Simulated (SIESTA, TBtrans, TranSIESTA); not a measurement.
# Transport through point contact of two Al(111) tips, apexes (Al and Al) 2.86 Å apart as built, 3 x 3 cell (relaxed at zero bias, lead layers held), part 3 of 4

The experiment to be met: the first peak of the conductance histogram of aluminium at 4.2 K lies at about 0.8 G0 and is taken as a one-atom contact (Quantum properties of atomic-sized conductors (review, 2002), arXiv cond-mat/0208239). A study of how the conductance of point contact of two Al(111) tips, apexes (Al and Al) 2.86 Å apart as built, 3 x 3 cell (relaxed at zero bias, lead layers held) changes with the level of theory. The current runs along the third cell vector; the first and last atoms are layers of the leads.

SIESTA 5.4.2, TBtrans 5.4.2 and TranSIESTA 5.4.2; PBE, numerical atomic orbitals (SZP), PseudoDojo norm-conserving files converted to PSML; other levels are named step by step (the session's first sound run).

So far, transmission at the Fermi level: step 5 (T(E) at 0 V, case PBE, SZP, periodic) 1.08; step 7 (case basis SZ) 1.08. Also open channels of the lead: step 5 12.1.

## 8. Self-consistent junction, 0 V, case basis DZP

This step: PBE, numerical atomic orbitals (DZP), PseudoDojo norm-conserving files converted to PSML; periodic run of the junction (SIESTA 5.4.2).

Changed here: basis DZP. A smaller basis is cheaper as a rule and a larger one more complete; the conductance shows what that is worth. The electrode was run again at this level first.

Contents of DEV.fdf:

```
SystemLabel DEV
NumberOfAtoms 71
NumberOfSpecies 1
%block ChemicalSpeciesLabel
  1 13 Al
%endblock ChemicalSpeciesLabel
LatticeConstant 1.0 Ang
%block LatticeVectors
  8.570134 0.000000 0.000000
  4.285067 7.421954 0.000000
  0.000000 0.000000 25.951701
%endblock LatticeVectors
AtomicCoordinatesFormat Ang
%block AtomicCoordinatesAndAtomicSpecies
  0.000000 0.000000 1.166248 1
  1.428356 2.473985 1.166248 1
  2.856711 4.947969 1.166248 1
  2.856711 0.000000 1.166248 1
  4.285067 2.473985 1.166248 1
  5.713423 4.947969 1.166248 1
  5.713423 0.000000 1.166248 1
  7.141778 2.473985 1.166248 1
  8.570134 4.947969 1.166248 1
  1.428356 0.824662 3.498743 1
  2.856711 3.298646 3.498743 1
  4.285067 5.772631 3.498743 1
  4.285067 0.824662 3.498743 1
  5.713423 3.298646 3.498743 1
  7.141778 5.772631 3.498743 1
  7.141778 0.824662 3.498743 1
  8.570134 3.298646 3.498743 1
  9.998490 5.772631 3.498743 1
  2.856711 1.649323 5.831238 1
  4.285067 4.123308 5.831238 1
  5.713423 6.597292 5.831238 1
  5.713423 1.649323 5.831238 1
  7.141778 4.123308 5.831238 1
  8.570134 6.597292 5.831238 1
  8.570134 1.649323 5.831238 1
  9.998490 4.123308 5.831238 1
  11.426846 6.597292 5.831238 1
  5.713423 5.029042 8.137052 1
  4.214856 2.433448 8.137052 1
  7.211990 2.433449 8.137052 1
  5.713423 3.298646 10.346143 1
  5.713423 3.298646 13.264797 1
  5.713423 5.036429 15.475937 1
  4.208458 2.429755 15.475938 1
  7.218387 2.429755 15.475938 1
  2.856711 1.649323 17.787969 1
  4.285067 4.123308 17.787969 1
  5.713423 6.597292 17.787969 1
  5.713423 1.649323 17.787969 1
  7.141778 4.123308 17.787969 1
  8.570134 6.597292 17.787969 1
  8.570134 1.649323 17.787969 1
  9.998490 4.123308 17.787969 1
  11.426846 6.597292 17.787969 1
  0.000000 0.000000 20.120464 1
  1.428356 2.473985 20.120464 1
  2.856711 4.947969 20.120464 1
  2.856711 0.000000 20.120464 1
  4.285067 2.473985 20.120464 1
  5.713423 4.947969 20.120464 1
  5.713423 0.000000 20.120464 1
  7.141778 2.473985 20.120464 1
  8.570134 4.947969 20.120464 1
  1.428356 0.824662 22.452959 1
  2.856711 3.298646 22.452959 1
  4.285067 5.772631 22.452959 1
  4.285067 0.824662 22.452959 1
  5.713423 3.298646 22.452959 1
  7.141778 5.772631 22.452959 1
  7.141778 0.824662 22.452959 1
  8.570134 3.298646 22.452959 1
  9.998490 5.772631 22.452959 1
  2.856711 1.649323 24.785454 1
  4.285067 4.123308 24.785454 1
  5.713423 6.597292 24.785454 1
  5.713423 1.649323 24.785454 1
  7.141778 4.123308 24.785454 1
  8.570134 6.597292 24.785454 1
  8.570134 1.649323 24.785454 1
  9.998490 4.123308 24.785454 1
  11.426846 6.597292 24.785454 1
%endblock AtomicCoordinatesAndAtomicSpecies
XC.Functional GGA
XC.Authors PBE
PAO.BasisSize DZP
PAO.EnergyShift 0.01 Ry
PAO.SplitNorm 0.15
Mesh.Cutoff 250 Ry
ElectronicTemperature 300 K
Spin non-polarized
MaxSCFIterations 200
SCF.MustConverge true
SCF.DM.Tolerance 0.0001
SCF.H.Tolerance 0.001 eV
SCF.Mixer.Method Pulay
SCF.Mixer.Weight 0.05
SCF.Mixer.History 10
WriteMullikenPop 1
%block kgrid.MonkhorstPack
  4 0 0 0.0
  0 4 0 0.0
  0 0 2 0.0
%endblock kgrid.MonkhorstPack
%block TS.Elecs
  Left
  Right
%endblock TS.Elecs
%block TS.Elec.Left
  HS ELEC.TSHS
  chemical-potential Left
  semi-inf-direction -A3
  electrode-position 1
  bulk false
  Eta 0.0001 eV
  Out-of-core true
  tbt.Out-of-core false
%endblock TS.Elec.Left
%block TS.Elec.Right
  HS ELEC.TSHS
  chemical-potential Right
  semi-inf-direction +A3
  electrode-position end -1
  bulk false
  Eta 0.0001 eV
  Out-of-core true
  tbt.Out-of-core false
%endblock TS.Elec.Right
%block TS.ChemPots
  Left
  Right
%endblock TS.ChemPots
%block TS.ChemPot.Left
  mu V/2
  contour.eq
    begin
      C-Left
      T-Left
    end
%endblock TS.ChemPot.Left
%block TS.Contour.C-Left
  part circle
  from -30.0 eV + V/2 to -10 kT + V/2
  points 25
  method g-legendre
%endblock TS.Contour.C-Left
%block TS.Contour.T-Left
  part tail
  from prev to inf
  points 10
  method g-fermi
%endblock TS.Contour.T-Left
%block TS.ChemPot.Right
  mu -V/2
  contour.eq
    begin
      C-Right
      T-Right
    end
%endblock TS.ChemPot.Right
%block TS.Contour.C-Right
  part circle
  from -30.0 eV - V/2 to -10 kT - V/2
  points 25
  method g-legendre
%endblock TS.Contour.C-Right
%block TS.Contour.T-Right
  part tail
  from prev to inf
  points 10
  method g-fermi
%endblock TS.Contour.T-Right
TS.Elecs.Neglect.Principal true
TS.Contours.Eq.Pole 2.5 eV
%block TS.Contours.nEq
  neq
%endblock TS.Contours.nEq
%block TS.Contour.nEq.neq
  part line
  from -|V|/2 - 5 kT to |V|/2 + 5 kT
  delta 0.02 eV
  method mid-rule
%endblock TS.Contour.nEq.neq
SaveElectrostaticPotential true
DM.UseSaveDM true
SolutionMethod diagon
TS.HS.Save true
```

Launch:

```bash
> OMP_NUM_THREADS=1 mpirun -n 8 siesta DEV.fdf > dzp.scf0.out
```

What it wrote:

```text
[...]
initatomlists: Number of atoms, orbitals, and projectors:     71   923  1278
siesta: k-grid: Number of k-points = 23
Attempting to read DM from file... Failed...
InitMesh: MESH = 72 x 72 x 250 = 1296000
[...]
iscf     Eharris(eV)        E_KS(eV)     FreeEng(eV)     dDmax    Ef(eV) dHmax(eV)
[...]
scf:   15    -4460.761640    -4460.761627    -4460.830018  0.000164 -4.398306  0.003184
   scf:   16    -4460.761658    -4460.761643    -4460.830034  0.000177 -4.398477  0.001752
   scf:   17    -4460.761651    -4460.761648    -4460.830038  0.000059 -4.398492  0.001292
   scf:   18    -4460.761653    -4460.761650    -4460.830042  0.000095 -4.398511  0.000886
[...]
SCF Convergence by DM+H criterion
max |DM_out - DM_in|         :     0.0000950090
max |H_out - H_in|      (eV) :     0.0008861973
SCF cycle converged after 18 iterations
siesta:         Total =   -4460.761650
siesta:         Fermi =      -4.398511
dhscf: Vacuum level (max, mean) =   -0.482571   -0.528951 eV
Job completed
```

Wall time 9.6 min (8 MPI ranks of Arm Neoverse N1, shared host); peak memory 2.9 GiB.

The largest force on an atom between the electrode layers is 0.40 eV/Å; atoms there that the relaxation held count too.

## 9. T(E) at 0 V, case basis DZP

This step: PBE, numerical atomic orbitals (DZP), PseudoDojo norm-conserving files converted to PSML; Hamiltonian of the periodic cell between leads' self-energies (TBtrans 5.4.2).

Contents of TBT.fdf:

```
TS.Voltage 0 eV
TBT.HS DEV.TSHS
%block TBT.k
  4 0 0 0.0
  0 4 0 0.0
  0 0 1 0.0
%endblock TBT.k
%block TBT.Contour.line
  from -1.02 eV to 1.02 eV
  delta 0.04 eV
  method mid-rule
%endblock TBT.Contour.line
TBT.T.Bulk true
TBT.DOS.Gf true
TBT.T.Eig 5
TBT.Elecs.Eta 0.0001 eV
%include DEV.fdf
```

Launch:

```bash
> OMP_NUM_THREADS=1 mpirun -n 8 tbtrans TBT.fdf > dzp.tbt0.out
```

What it wrote:

```text
[set-up: chosen lines alone; mixer, timer, moment and ruler lines and repeats of a warning are left out throughout]
                           *  WELCOME TO TBtrans  *
reinit: Reading from file TBT.fdf
reinit: System Label: DEV
tbt: Number of transport k-points = 10
tbt: Electronic temperature (reference)             =  300.0000 K
tbt: No applied bias
tbt:           >> Electrodes <<
tbt: >> Left
tbt:   Chemical shift                               =    0.000000 eV
tbt:   Electronic temperature                       =  300.000000 K
[...]
Overlap          :  S(245,17574)|@R=2 =   0.00
 Right principal cell is extending out with 3456 elements:
    Atom 2 connects with atom 19
    Orbital 24 connects with orbital 245
    Hamiltonian value: |H(24,26570)|@R=-2 =  0.108E-06 eV
    Overlap          :  S(24,26570)|@R=-2 =   0.00
Region (17): [A]-device
  [ 28 -- 44 ]
  [ 1 -- 27 ]
  [ 28 -- 32 ]
  [ 45 -- 71 ]
  [ 32 -- 44 ]
Region (2): [TRI] device region
tbt: [memory] sum of electrode and sparse: 68.314 MB
tbt: Estimated file size of DEV.TBT.nc: 1.822 MB
[...]
Currents (ensure entire Fermi function window):
Left -> Right, V [V] / I [A]:  0.00000     V /  0.00000     A
Left -> Right, V [V] / P [W]:  0.00000     V /  0.00000     W
```

Elapsed: 8.6 min, on 8 MPI ranks; peak memory 1.2 GiB.

One spin. The transmission by energy, zero at the Fermi level:

| energy (eV) | transmission |
| --- | --- |
| -1.000 | 0.943 |
| -0.960 | 0.951 |
| -0.880 | 0.964 |
| -0.840 | 0.970 |
| -0.800 | 0.970 |
| -0.720 | 0.964 |
| -0.680 | 0.969 |
| -0.640 | 0.973 |
| -0.560 | 0.981 |
| -0.520 | 0.986 |
| -0.440 | 0.996 |
| -0.400 | 1.00 |
| -0.360 | 1.01 |
| -0.280 | 1.04 |
| -0.240 | 1.06 |
| -0.200 | 1.07 |
| -0.120 | 1.16 |
| -0.080 | 1.09 |
| -0.040 | 1.06 |
| 0.000 | 1.07 |
| 0.040 | 1.09 |
| 0.080 | 1.11 |
| 0.120 | 1.13 |
| 0.200 | 1.16 |
| 0.240 | 1.18 |
| 0.280 | 1.20 |
| 0.360 | 1.17 |
| 0.400 | 1.17 |
| 0.440 | 1.18 |
| 0.520 | 1.21 |
| 0.560 | 1.22 |
| 0.640 | 1.26 |
| 0.680 | 1.28 |
| 0.720 | 1.30 |
| 0.800 | 1.37 |
| 0.840 | 1.39 |
| 0.880 | 1.42 |
| 0.960 | 1.47 |
| 1.000 | 1.49 |

The conductance is 1.08 G0, 0.81 % under that of the case PBE, SZP, periodic. The largest eigenchannels at the Fermi level pass 0.90, 0.10 and 0.070 (means over the transverse mesh).

## 10. Self-consistent junction, 0 V, case functional LDA

This step: LDA, numerical atomic orbitals (SZP), PseudoDojo norm-conserving files converted to PSML; periodic run of the junction (SIESTA 5.4.2).

Changed here: functional LDA. The functional moves the levels of the channel against the Fermi level. The electrode was run again at this level first.

DEV.fdf, as its differences from that of step 8:

```diff
@@ -86,5 +86,5 @@
 %endblock AtomicCoordinatesAndAtomicSpecies
-XC.Functional GGA
-XC.Authors PBE
-PAO.BasisSize DZP
+XC.Functional LDA
+XC.Authors PW92
+PAO.BasisSize SZP
 PAO.EnergyShift 0.01 Ry
```

Launch:

```bash
> OMP_NUM_THREADS=1 mpirun -n 8 siesta DEV.fdf > lda.scf0.out
```

What it wrote:

```text
[...]
initatomlists: Number of atoms, orbitals, and projectors:     71   639  1278
siesta: k-grid: Number of k-points = 23
Attempting to read DM from file... Failed...
InitMesh: MESH = 72 x 72 x 250 = 1296000
[...]
iscf     Eharris(eV)        E_KS(eV)     FreeEng(eV)     dDmax    Ef(eV) dHmax(eV)
[...]
scf:   15    -4527.628150    -4527.628137    -4527.694348  0.000119 -4.590633  0.002555
   scf:   16    -4527.628147    -4527.628142    -4527.694351  0.000067 -4.590643  0.001627
   scf:   17    -4527.628145    -4527.628144    -4527.694352  0.000027 -4.590630  0.001397
   scf:   18    -4527.628148    -4527.628146    -4527.694355  0.000084 -4.590606  0.000570
[...]
SCF Convergence by DM+H criterion
max |DM_out - DM_in|         :     0.0000840665
max |H_out - H_in|      (eV) :     0.0005700694
SCF cycle converged after 18 iterations
siesta:         Total =   -4527.628146
siesta:         Fermi =      -4.590606
dhscf: Vacuum level (max, mean) =   -0.279881   -0.368208 eV
Job completed
```

Run time: 5.1 min. Hardware: 8 MPI ranks; peak memory 2.5 GiB.

The largest force on an atom between the electrode layers is 0.46 eV/Å; atoms there that the relaxation held count too.

## 11. Transmission at zero bias, case functional LDA

This step: LDA, numerical atomic orbitals (SZP), PseudoDojo norm-conserving files converted to PSML; Hamiltonian of the periodic cell between leads' self-energies (TBtrans 5.4.2).

TBT.fdf is that of step 9.

Launch:

```bash
> OMP_NUM_THREADS=1 mpirun -n 8 tbtrans TBT.fdf > lda.tbt0.out
```

What it wrote:

```text
[set-up: chosen lines alone; mixer, timer, moment and ruler lines and repeats of a warning are left out throughout]
                           *  WELCOME TO TBtrans  *
reinit: Reading from file TBT.fdf
reinit: System Label: DEV
tbt: Number of transport k-points = 10
tbt: Electronic temperature (reference)             =  300.0000 K
tbt: No applied bias
tbt:           >> Electrodes <<
tbt: >> Left
tbt:   Chemical shift                               =    0.000000 eV
tbt:   Electronic temperature                       =  300.000000 K
[...]
Overlap          :  S(169,12166)|@R=2 =   0.00
 Right principal cell is extending out with 3456 elements:
    Atom 2 connects with atom 19
    Orbital 16 connects with orbital 169
    Hamiltonian value: |H(16,18394)|@R=-2 =  0.647E-07 eV
    Overlap          :  S(16,18394)|@R=-2 =   0.00
Region (17): [A]-device
  [ 28 -- 44 ]
  [ 1 -- 27 ]
  [ 28 -- 32 ]
  [ 45 -- 71 ]
  [ 32 -- 44 ]
Region (2): [TRI] device region
tbt: [memory] sum of electrode and sparse: 38.491 MB
tbt: Estimated file size of DEV.TBT.nc: 1.268 MB
[...]
Currents (ensure entire Fermi function window):
Left -> Right, V [V] / I [A]:  0.00000     V /  0.00000     A
Left -> Right, V [V] / P [W]:  0.00000     V /  0.00000     W
```

The job ended after 3 min (8 MPI ranks; peak memory 0.77 GiB).

One spin. Transmission against energy, zero at the Fermi level:

energy (eV), transmission and a bar from the least value:
```
   -1.000       0.98 
   -0.920       0.99 #
   -0.880       1.00 #
   -0.800       1.01 ##
   -0.720       1.00 #
   -0.640       1.01 ##
   -0.600       1.01 ##
   -0.520       1.03 ###
   -0.440       1.04 ###
   -0.360       1.05 ####
   -0.320       1.06 ####
   -0.240       1.09 ######
   -0.160       1.13 ########
   -0.120       1.16 #########
   -0.080       1.20 ############
   -0.040       1.10 ######
    0.000       1.11 #######
    0.040       1.13 ########
    0.120       1.17 ##########
    0.160       1.19 ###########
    0.240       1.23 #############
    0.320       1.27 ###############
    0.360       1.21 ############
    0.440       1.22 #############
    0.520       1.25 ##############
    0.600       1.29 ################
    0.640       1.31 #################
    0.720       1.37 ####################
    0.800       1.42 #######################
    0.880       1.47 ##########################
    0.920       1.50 ###########################
    1.000       1.55 ##############################
```

The conductance is 1.13 G0, 3.4 % over that of the case PBE, SZP, periodic. The largest eigenchannels at the Fermi level pass 0.93, 0.11 and 0.076 (means over the transverse mesh).

## 12. T(E) at 0 V, case transverse k mesh 1×1

This step: PBE, numerical atomic orbitals (SZP), PseudoDojo norm-conserving files converted to PSML; Hamiltonian of the periodic cell between leads' self-energies (TBtrans 5.4.2).

Changed here: transverse k mesh 1×1. Tunnelling and scattering vary across the zone, so the transverse mesh is tested.

TBT.fdf, as its differences from that of step 11:

```diff
@@ -3,4 +3,4 @@
 %block TBT.k
-  4 0 0 0.0
-  0 4 0 0.0
+  1 0 0 0.0
+  0 1 0 0.0
   0 0 1 0.0
```

Launch:

```bash
> OMP_NUM_THREADS=1 mpirun -n 8 tbtrans TBT.fdf > gamma.tbt0.out
```

What it wrote:

```text
[set-up: chosen lines alone; mixer, timer, moment and ruler lines and repeats of a warning are left out throughout]
                           *  WELCOME TO TBtrans  *
reinit: Reading from file TBT.fdf
reinit: System Label: DEV
tbt: Number of transport k-points = 1
tbt: Electronic temperature (reference)             =  300.0000 K
tbt: No applied bias
tbt:           >> Electrodes <<
tbt: >> Left
tbt:   Chemical shift                               =    0.000000 eV
tbt:   Electronic temperature                       =  300.000000 K
[...]
Overlap          :  S(169,12166)|@R=2 =   0.00
 Right principal cell is extending out with 3456 elements:
    Atom 2 connects with atom 19
    Orbital 16 connects with orbital 169
    Hamiltonian value: |H(16,18394)|@R=-2 =  0.108E-06 eV
    Overlap          :  S(16,18394)|@R=-2 =   0.00
Region (17): [A]-device
  [ 28 -- 44 ]
  [ 1 -- 27 ]
  [ 28 -- 32 ]
  [ 45 -- 71 ]
  [ 32 -- 44 ]
Region (2): [TRI] device region
tbt: [memory] sum of electrode and sparse: 38.498 MB
tbt: Estimated file size of DEV.TBT.nc: 138.211 kB
[...]
Currents (ensure entire Fermi function window):
Left -> Right, V [V] / I [A]:  0.00000     V /  0.00000     A
Left -> Right, V [V] / P [W]:  0.00000     V /  0.00000     W
```

Wall time 22 s (8 MPI ranks); peak memory 0.77 GiB.

One spin. The transmission by energy, zero at the Fermi level:

| energy (eV) | transmission |
| --- | --- |
| -1.000 | 0.898 |
| -0.920 | 0.935 |
| -0.840 | 0.991 |
| -0.800 | 0.891 |
| -0.720 | 0.751 |
| -0.600 | 0.864 |
| -0.520 | 0.955 |
| -0.440 | 1.02 |
| -0.320 | 1.06 |
| -0.240 | 1.07 |
| -0.160 | 1.07 |
| -0.040 | 1.07 |
| 0.000 | 1.07 |
| 0.040 | 1.07 |
| 0.160 | 1.08 |
| 0.240 | 1.11 |
| 0.320 | 1.12 |
| 0.440 | 1.23 |
| 0.520 | 1.27 |
| 0.600 | 1.29 |
| 0.720 | 1.34 |
| 0.800 | 1.38 |
| 0.920 | 1.45 |
| 1.000 | 1.50 |

The conductance is 1.07 G0, 1.9 % under that of the case PBE, SZP, periodic. The largest eigenchannels at the Fermi level pass 0.90, 0.083 and 0.083.

## 13. Self-consistent junction, 0 V

This step: PBE, numerical atomic orbitals (SZP), PseudoDojo norm-conserving files converted to PSML; open system by non-equilibrium Green functions (TranSIESTA 5.4.2).

Changed here: open boundaries. A periodic run needs no contour and no self-energies in its cycle; at zero bias it agrees with the open one where the leads screen well.

DEV.fdf, as its differences from that of step 10:

```diff
@@ -86,4 +86,4 @@
 %endblock AtomicCoordinatesAndAtomicSpecies
-XC.Functional LDA
-XC.Authors PW92
+XC.Functional GGA
+XC.Authors PBE
 PAO.BasisSize SZP
@@ -96,4 +96,6 @@
 SCF.MustConverge true
-SCF.DM.Tolerance 0.0001
-SCF.H.Tolerance 0.001 eV
+SCF.DM.Tolerance 0.002
+SCF.H.Tolerance 0.03 eV
+TS.SCF.DM.Tolerance 0.0001
+TS.SCF.H.Tolerance 2.205e-04 Ry
 SCF.Mixer.Method Pulay
@@ -188,3 +190,5 @@
 DM.UseSaveDM true
-SolutionMethod diagon
-TS.HS.Save true
+SolutionMethod transiesta
+TS.Voltage 0 eV
+TS.SCF.dQ.Converge false
+TS.Contours.nEq.Eta 0.005 eV
```

Launch:

```bash
> OMP_NUM_THREADS=1 mpirun -n 8 siesta DEV.fdf > open.scf0.out
```

What it wrote:

```text
[...]
initatomlists: Number of atoms, orbitals, and projectors:     71   639  1278
siesta: k-grid: Number of k-points = 23
ts: Voltage                                         =    0.0000 Volts
Attempting to read DM, EDM from TSDE file... Failed...
Attempting to read DM from file... Failed...
InitMesh: MESH = 72 x 72 x 250 = 1296000
[...]
iscf     Eharris(eV)        E_KS(eV)     FreeEng(eV)     dDmax    Ef(eV) dHmax(eV)
[...]
ts-scf:   15    -4510.850135    -4510.447561    -4510.447561  0.000841 -4.934193  0.018672
ts-q:    46.100    76.110     3.463    75.048     5.357 -0.122E+01
ts-scf:   16    -4510.539703    -4510.491974    -4510.491974  0.000271 -4.934193  0.002795
ts-q:    46.107    76.115     3.464    75.052     5.357 -0.121E+01
ts-scf:   17    -4510.683713    -4510.584440    -4510.584440  0.000239 -4.934193  0.004056
ts-q:    46.112    76.119     3.464    75.055     5.357 -0.119E+01
ts-scf:   18    -4510.725644    -4510.652532    -4510.652532  0.000153 -4.934193  0.001563
[...]
Total charge                  [Q]  :    211.80815
Excess charge                [dQ]  : -1.19185E+00
siesta:         Total =   -4436.304494
siesta:         Fermi =      -4.934193
dhscf: Vacuum level (max, mean) =   -0.256782   -0.306157 eV
Job completed
```

Elapsed: 8.6 min, on 8 MPI ranks; peak memory 2.6 GiB.

The run finished with changed settings (negf = true); it serves as a test.

The cycle met its tolerances with 1.2 electrons missing, so this case is not a sound solution and its transmission is not used. The charge balance is the check that shows it.

(Part 3 of 4 ends here.)

[Logs are printed without paths, hosts, clocks, repeated set-up lines and the standing remarks that a program may print on its own settings, such as how far it seeks lower states.]

[Hosts, paths, dates, database ids (printed as entryN), source tags and the programs' standing remarks are cut or masked in the printed files.]

[The hand estimate by Mott's formula is printed only where it lies within 25 % of the full integral.]
